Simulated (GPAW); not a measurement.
NaYS2 (R-3m), treated twice.

The structure is trigonal, space group R-3m (No. 166). Conventional cell: a = 3.960 Å, b = 3.960 Å, c = 19.867 Å, α = 90.00°, β = 90.00°, γ = 120.00°. Na has 6 S at 2.91 Å nearest. Nearest to Y lie 6 S at 2.74 Å. S has 3 Y at 2.74 Å and 3 Na at 2.91 Å nearest. Farther neighbours and most contacts between anions are not listed.

```xyz
4
Lattice="1.9802 1.1433 6.6223 -1.9802 1.1433 6.6223 0.0000 -2.2865 6.6223" Properties=species:S:1:pos:R:3 pbc="T T T"
Na    0.0000    0.0000    0.0000
Y     0.0000    0.0000    9.9335
S     0.0000    0.0000    4.8197
S     0.0000    0.0000   15.0473
```

The cell and positions come from the Crystallography Open Database and are kept as given unless a step says otherwise.

The first (GPAW, G0W0 on LDA, PAW, 4×4×4 mesh, 94 bands, screening to 60 eV, Godby-Needs plasmon pole) moved the gap on the mesh from 2.11 eV to 3.55 eV.

What gap does the second give (GPAW, G0W0 on LDA, PAW, 4×4×4 mesh, 94 bands, screening to 60 eV, full frequency, Hilbert transform)?

3.56 eV, that is +0.004 eV from the first. These two treatments agree here; that need not hold for other pole counts or grids.

These stock PAW sets were not made for GW.

In the G0W0 run levels were corrected at 2 k points alone, so a gap called «on the mesh» is the least over those, and an edge elsewhere would be missed.

Measured cost of this study's runs, whether or not they are used above (GPAW, LDA, NaYS2, 4 atoms, cutoff 450 eV), all on 4 MPI ranks of Arm Neoverse V2, shared host:

| run | k-mesh | bands | screening cutoff | frequencies | wall time |
| --- | --- | --- | --- | --- | --- |
| SCF | 8×8×8 | – | – | – | 31 s |
| states at fixed density | 4×4×4 | 214 | – | – | 42 s |
| G0W0 | 4×4×4 | 94 | 60 eV | plasmon pole | 1.9 min |
| G0W0 | 4×4×4 | 94 | 60 eV | full frequency | 2.1 min |

Each time is that of one step. Some steps read the files of earlier runs, which need not all be listed here.

[Paths, hosts, dates, memory and timing lines, banners, echoed tables and standing remarks are left out of the program output.]

[Logs are printed without paths, hosts, clocks, repeated set-up lines and the standing remarks that a program may print on its own settings, such as how far it seeks lower states.]

[Runs of the session that timed out or met a known fault of the program may be left out.]

[Hosts, paths, dates, database ids (printed as entryN), source tags and the programs' standing remarks are cut or masked in the printed files.]
